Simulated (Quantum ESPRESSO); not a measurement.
# Band extrema and thermoelectric coefficients of PbSe

Wanted: the gap, valleys, effective masses and constant-relaxation-time transport of PbSe.

Main program and level: Quantum ESPRESSO 7.5; DFT PBEsol, scalar-relativistic, plane waves, GBRV ultrasoft pseudopotentials.

**What experiment says.**

“Multiple valence bands convergence and strong phonon scattering lead to high thermoelectric performance in p-type PbSe” (2022, pmc:9296461) reports for PbSe, cubic rock salt, by infrared diffuse reflectance (undoped, melt-grown polycrystalline PbSe, 300 K): band gap (optical gap from Kubelka-Munk analysis) about 0.24 eV [optical gap from Kubelka-Munk diffuse reflectance of a polycrystalline sample …].

## Step 1: The structure

It takes space group Fm-3m (No. 225, cubic). Conventional cell: a = 6.124 Å, b = 6.124 Å, c = 6.124 Å, α = 90.00°, β = 90.00°, γ = 90.00°. Nearest to Se lie 6 Pb at 3.06 Å. Nearest to Pb lie 6 Se at 3.06 Å. Farther neighbours and most contacts between anions are not listed.

## Step 2: A first look on a coarse mesh

A coarse mesh with broad smearing shows cheaply whether there is a gap and how far the cell is from rest. The later settings follow from it.

File probe.in:

```
&control
   calculation = 'scf'
   prefix = 'x'
   outdir = './tmp'
   pseudo_dir = './pseudo'
   tprnfor = .true.
   tstress = .true.
   verbosity = 'high'
/
&system
   ibrav = 0
   nat = 2
   ntyp = 2
   ecutwfc = 40.0
   ecutrho = 240.0
   occupations = 'smearing'
   smearing = 'gaussian'
   degauss = 0.01
/
&electrons
   conv_thr = 1.0d-07
   mixing_beta = 0.7
   electron_maxstep = 100
/
ATOMIC_SPECIES
 Se     78.9710  Se.upf
 Pb    207.2000  Pb.upf
CELL_PARAMETERS angstrom
     0.000000000    3.062000000    3.062000000
     3.062000000    0.000000000    3.062000000
     3.062000000    3.062000000    0.000000000
ATOMIC_POSITIONS crystal
 Se     0.000000000   0.000000000   0.000000000
 Pb     0.500000000   0.500000000   0.500000000
K_POINTS automatic
 6 6 6 0 0 0
```

Started as:

```console
> OMP_NUM_THREADS=1 mpirun -n 4 pw.x -nk 4 -in probe.in > probe.out
```

The log of the run:

```text
Program PWSCF v.7.5

     This program is part of the open-source Quantum ESPRESSO suite
     for quantum simulation of materials; please cite
         "P. Giannozzi et al., J. Phys.:Condens. Matter 21 395502 (2009);
         "P. Giannozzi et al., J. Phys.:Condens. Matter 29 465901 (2017);
         "P. Giannozzi et al., J. Chem. Phys. 152 154105 (2020);
     in publications or presentations arising from this work. More details at

     Message from routine setup:
     using ibrav=0 with symmetry is DISCOURAGED, use correct ibrav instead

     G-vector sticks info
     --------------------
     sticks:   dense  smooth     PW     G-vecs:    dense   smooth      PW
     Sum        1111     745    223                24309    13323    2229

     Using Slab Decomposition

     bravais-lattice index     =            0
     lattice parameter (alat)  =       8.1831  a.u.
     unit-cell volume          =     387.4736 (a.u.)^3
     number of atoms/cell      =            2
     number of atomic types    =            2
     number of electrons       =        20.00
     number of Kohn-Sham states=           14
     kinetic-energy cutoff     =      40.0000  Ry
     charge density cutoff     =     240.0000  Ry
     scf convergence threshold =      1.0E-07
     mixing beta               =       0.7000
     number of iterations used =            8  plain     mixing
     Exchange-correlation= SLA  PW   PSX  PSC
                           (   1   4  10   8   0   0   0)

     celldm(1)=   8.183122  celldm(2)=   0.000000  celldm(3)=   0.000000
     celldm(4)=   0.000000  celldm(5)=   0.000000  celldm(6)=   0.000000

     crystal axes: (cart. coord. in units of alat)
               a(1) = (   0.000000   0.707107   0.707107 )
               a(2) = (   0.707107   0.000000   0.707107 )
               a(3) = (   0.707107   0.707107   0.000000 )

     reciprocal axes: (cart. coord. in units 2 pi/alat)
               b(1) = ( -0.707107  0.707107  0.707107 )
               b(2) = (  0.707107 -0.707107  0.707107 )
               b(3) = (  0.707107  0.707107 -0.707107 )

     PseudoPot. # 1 for Se read from file:
     ./pseudo/Se.upf
     Pseudo is Ultrasoft + core correction, Zval =  6.0
     Using radial grid of  877 points,  6 beta functions with:
                l(1) =   0
                l(2) =   0
                l(3) =   1
                l(4) =   1
                l(5) =   2
                l(6) =   2
     Q(r) pseudized with  8 coefficients,  rinner =    1.300   1.300   1.300
                                                       1.300   1.300

     PseudoPot. # 2 for Pb read from file:
     ./pseudo/Pb.upf
     Pseudo is Ultrasoft + core correction, Zval = 14.0
     Using radial grid of  899 points,  6 beta functions with:
                l(1) =   0
                l(2) =   0
                l(3) =   1
                l(4) =   1
                l(5) =   2
                l(6) =   2
     Q(r) pseudized with  6 coefficients,  rinner =    1.000   1.000   1.000
                                                       1.000   1.000

     atomic species   valence    mass     pseudopotential
     Se                6.00    78.97100     Se( 1.00)
     Pb               14.00   207.20000     Pb( 1.00)

     48 Sym. Ops., with inversion, found

                                    s                        frac. trans.

      isym =  1     identity

 cryst.   s( 1) = (     1          0          0      )
                  (     0          1          0      )
                  (     0          0          1      )

 cart.    s( 1) = (  1.0000000 -0.0000000  0.0000000 )
                  ( -0.0000000  1.0000000  0.0000000 )
                  ( -0.0000000  0.0000000  1.0000000 )

      isym =  2     180 deg rotation - cart. axis [0,0,1]

 cryst.   s( 2) = (     0          1         -1      )
                  (     1          0         -1      )
                  (     0          0         -1      )

 cart.    s( 2) = ( -1.0000000  0.0000000  0.0000000 )
                  (  0.0000000 -1.0000000  0.0000000 )
                  (  0.0000000 -0.0000000  1.0000000 )

      isym =  3     180 deg rotation - cart. axis [0,1,0]

 cryst.   s( 3) = (     0         -1          1      )
                  (     0         -1          0      )
                  (     1         -1          0      )

 cart.    s( 3) = ( -1.0000000 -0.0000000 -0.0000000 )
                  (  0.0000000  1.0000000 -0.0000000 )
                  (  0.0000000  0.0000000 -1.0000000 )

      isym =  4     180 deg rotation - cart. axis [1,0,0]

 cryst.   s( 4) = (    -1          0          0      )
                  (    -1          0          1      )
                  (    -1          1          0      )

 cart.    s( 4) = (  1.0000000  0.0000000 -0.0000000 )
                  ( -0.0000000 -1.0000000 -0.0000000 )
                  ( -0.0000000 -0.0000000 -1.0000000 )

      isym =  5     180 deg rotation - cart. axis [1,1,0]

 cryst.   s( 5) = (    -1          0          1      )
[...]
cart.    s( 5) = ( -0.0000000  1.0000000 -0.0000000 )
[...]
isym =  6     180 deg rotation - cart. axis [1,-1,0]

 cryst.   s( 6) = (     0         -1          0      )
[...]
cart.    s( 6) = (  0.0000000 -1.0000000 -0.0000000 )
[...]
isym =  7      90 deg rotation - cart. axis [0,0,-1]

 cryst.   s( 7) = (     0          1          0      )
[...]
cart.    s( 7) = (  0.0000000  1.0000000  0.0000000 )
[...]
isym =  8      90 deg rotation - cart. axis [0,0,1]

 cryst.   s( 8) = (     1          0         -1      )
[...]
cart.    s( 8) = ( -0.0000000 -1.0000000  0.0000000 )
[...]
isym =  9     180 deg rotation - cart. axis [1,0,1]

 cryst.   s( 9) = (    -1          1          0      )
[...]
cart.    s( 9) = (  0.0000000  0.0000000  1.0000000 )
[...]
isym = 10     180 deg rotation - cart. axis [-1,0,1]

 cryst.   s(10) = (     0          0         -1      )
[...]
cart.    s(10) = ( -0.0000000  0.0000000 -1.0000000 )
[...]
isym = 11      90 deg rotation - cart. axis [0,1,0]

 cryst.   s(11) = (     0          0          1      )
[...]
cart.    s(11) = ( -0.0000000 -0.0000000  1.0000000 )
[...]
isym = 12      90 deg rotation - cart. axis [0,-1,0]

 cryst.   s(12) = (     1         -1          0      )
[...]
5.7618   7.1825   9.9696  12.5409  12.5409  13.1154

     occupation numbers
     1.0000   1.0000   1.0000   1.0000   1.0000   1.0000   1.0000   1.0000
     1.0000   1.0000   0.0000   0.0000   0.0000   0.0000

          k = 0.3536 0.1179-0.1179 (  1661 PWs)   bands (ev):

    -8.7891  -8.7538  -8.7499  -8.7298  -8.7224  -4.8823   0.2320   5.6221
     5.6479   6.6405   9.9597  11.6249  11.8538  13.4629

     occupation numbers
     1.0000   1.0000   1.0000   1.0000   1.0000   1.0000   1.0000   1.0000
     1.0000   1.0000   0.0000   0.0000   0.0000   0.0000

          k =-0.2357-0.4714 0.4714 (  1669 PWs)   bands (ev):

    -8.7963  -8.7609  -8.7451  -8.7252  -8.7146  -4.4365  -0.5345   5.2226
     5.9047   6.5773   9.7810  10.7307  11.4357  14.8919

     occupation numbers
     1.0000   1.0000   1.0000   1.0000   1.0000   1.0000   1.0000   1.0000
     1.0000   1.0000   0.0000   0.0000   0.0000   0.0000

          k =-0.1179-0.3536 0.3536 (  1644 PWs)   bands (ev):

    -8.7835  -8.7654  -8.7424  -8.7247  -8.7236  -4.5569  -0.4072   4.9077
     6.4431   7.3249   9.1122  10.0271  11.9228  15.5661

     occupation numbers
     1.0000   1.0000   1.0000   1.0000   1.0000   1.0000   1.0000   1.0000
     1.0000   1.0000   0.0000   0.0000   0.0000   0.0000

          k = 0.0000-0.2357 0.2357 (  1646 PWs)   bands (ev):

[...]
occupation numbers
[...]
k = 0.4714 0.0000-0.0000 (  1668 PWs)   bands (ev):

[...]
occupation numbers
[...]
k =-0.1179-0.5893 0.5893 (  1662 PWs)   bands (ev):

[...]
occupation numbers
[...]
k =-0.0000-0.4714 0.4714 (  1668 PWs)   bands (ev):

[...]
occupation numbers
[...]
k =-0.7071 0.0000 0.0000 (  1660 PWs)   bands (ev):

    -8.8781  -8.7689  -8.7285  -8.7049  -8.7049  -4.1468   0.6023   3.0004
[...]
occupation numbers
     1.0000   1.0000   1.0000   1.0000   1.0000   1.0000   1.0000   1.0000
[...]
k =-0.2357-0.4714 0.7071 (  1657 PWs)   bands (ev):

    -8.8141  -8.7509  -8.7508  -8.7220  -8.7173  -4.4689  -0.0891   4.5511
[...]
occupation numbers
     1.0000   1.0000   1.0000   1.0000   1.0000   1.0000   1.0000   1.0000
     1.0000   1.0000   0.0000   0.0000   0.0000   0.0000

          k =-0.1179-0.3536 0.5893 (  1660 PWs)   bands (ev):

    -8.8234  -8.7544  -8.7373  -8.7340  -8.7106  -4.2240  -0.2810   4.2159
     4.4313   7.1967   9.5909  12.2565  12.6384  15.4917

     occupation numbers
     1.0000   1.0000   1.0000   1.0000   1.0000   1.0000   1.0000   1.0000
     1.0000   1.0000   0.0000   0.0000   0.0000   0.0000

          k =-0.7071 0.2357 0.0000 (  1646 PWs)   bands (ev):

    -8.8518  -8.7536  -8.7419  -8.7216  -8.7049  -4.1253   0.1064   3.3599
     4.2214   6.3761  10.9240  12.3135  13.4490  14.5099

     occupation numbers
     1.0000   1.0000   1.0000   1.0000   1.0000   1.0000   1.0000   1.0000
     1.0000   1.0000   0.0000   0.0000   0.0000   0.0000

     the Fermi energy is     8.1089 ev

!    total energy              =    -207.27162803 Ry
     estimated scf accuracy    <          8.7E-09 Ry
     smearing contrib. (-TS)   =      -0.00011299 Ry
     internal energy E=F+TS    =    -207.27151505 Ry

     The total energy is F=E-TS. E is the sum of the following terms:
     one-electron contribution =     -39.78037278 Ry
     hartree contribution      =      32.68402464 Ry
     xc contribution           =     -92.44188249 Ry
     ewald contribution        =    -107.73328441 Ry

     convergence has been achieved in   7 iterations

     negative rho (up, down):  1.469E-02 0.000E+00

     Forces acting on atoms (cartesian axes, Ry/au):

     atom    1 type  1   force =     0.00000000    0.00000000   -0.00000000
     atom    2 type  2   force =    -0.00000000   -0.00000000    0.00000000
     The non-local contrib.  to forces
     atom    1 type  1   force =    -0.00000000    0.00000000   -0.00000000
     atom    2 type  2   force =    -0.00000000    0.00000000    0.00000000
     The ionic contribution  to forces
     atom    1 type  1   force =     0.00000000    0.00000000    0.00000000
     atom    2 type  2   force =     0.00000000   -0.00000000    0.00000000
     The local contribution  to forces
     atom    1 type  1   force =    -0.00000000   -0.00000000    0.00000000
     atom    2 type  2   force =    -0.00000000   -0.00000000   -0.00000000
     The core correction contribution to forces
     atom    1 type  1   force =     0.00000000    0.00000000    0.00000000
     atom    2 type  2   force =    -0.00000000   -0.00000000   -0.00000000
     The Hubbard contrib.    to forces
     atom    1 type  1   force =     0.00000000    0.00000000    0.00000000
     atom    2 type  2   force =     0.00000000    0.00000000    0.00000000
     The SCF correction term to forces
     atom    1 type  1   force =     0.00000000   -0.00000000   -0.00000000
     atom    2 type  2   force =    -0.00000000    0.00000000   -0.00000000

     Total force =     0.000000     Total SCF correction =     0.000000

     Computing stress (Cartesian axis) and pressure

     negative rho (up, down):  1.469E-02 0.000E+00
          total   stress  (Ry/bohr**3)                   (kbar)     P=       -7.54
  -0.00005124  -0.00000000  -0.00000000           -7.54       -0.00       -0.00
  -0.00000000  -0.00005124  -0.00000000           -0.00       -7.54       -0.00
  -0.00000000  -0.00000000  -0.00005124           -0.00       -0.00       -7.54

     kinetic stress (kbar)   8118.06     -0.00      0.00
                               -0.00   8118.06     -0.00
                                0.00     -0.00   8118.06

     local   stress (kbar)   -143.68      0.00      0.00
                                0.00   -143.68      0.00
                                0.00      0.00   -143.68

     nonloc. stress (kbar)   5741.11      0.00     -0.00
                                0.00   5741.11     -0.00
                               -0.00     -0.00   5741.11

     hartree stress (kbar)   4136.18     -0.00      0.00
                               -0.00   4136.18      0.00
                                0.00      0.00   4136.18

     exc-cor stress (kbar)  23487.11     -0.00      0.00
                               -0.00  23487.11      0.00
                                0.00      0.00  23487.11

     corecor stress (kbar) -27712.62     -0.00      0.00
                               -0.00 -27712.62     -0.00
                                0.00     -0.00 -27712.62

     ewald   stress (kbar) -13633.71      0.00      0.00
                                0.00 -13633.71      0.00
                                0.00      0.00 -13633.71

     hubbard stress (kbar)      0.00      0.00      0.00
                                0.00      0.00      0.00
                                0.00      0.00      0.00

     DFT-D   stress (kbar)      0.00      0.00      0.00
[...]
XDM     stress (kbar)      0.00      0.00      0.00
[...]
dft-nl  stress (kbar)      0.00      0.00      0.00
                                0.00      0.00      0.00
                                0.00      0.00      0.00

     TS-vdW  stress (kbar)      0.00      0.00      0.00
                                0.00      0.00      0.00
                                0.00      0.00      0.00

     MDB     stress (kbar)      0.00      0.00      0.00
                                0.00      0.00      0.00
                                0.00      0.00      0.00

     3D-RISM stress (kbar)      0.00      0.00      0.00
                                0.00      0.00      0.00
                                0.00      0.00      0.00

     Writing all to output data dir ./tmp/x.save/ :
     XML data file, charge density, pseudopotentials, collected wavefunctions

   JOB DONE.
```

Run time: 3.9 s. Hardware: 4 MPI ranks of Arm Neoverse V1, shared host; peak memory 0.08 GiB; 15 s of CPU time.

This step gave:

| Item | Value |
| --- | --- |
| free energy | -2820.0742 eV |
| energy per atom | -1410.0367 eV |
| volume per atom | 28.71 Å³ |
| pressure | -0.754 GPa |
| gap on the ground-state mesh | 0.2134 eV |

The cell starts near rest (-0.8 GPa), and the mesh shows a gap of 0.21 eV.

(Part 1 of 6 ends here.)

[Launcher and loader lines and one remark on files are left out of these logs.]

[Logs are printed without paths, hosts, clocks, repeated set-up lines and the standing remarks that a program may print on its own settings, such as how far it seeks lower states.]

[Hosts, paths, dates, database ids (printed as entryN), source tags and the programs' standing remarks are cut or masked in the printed files.]
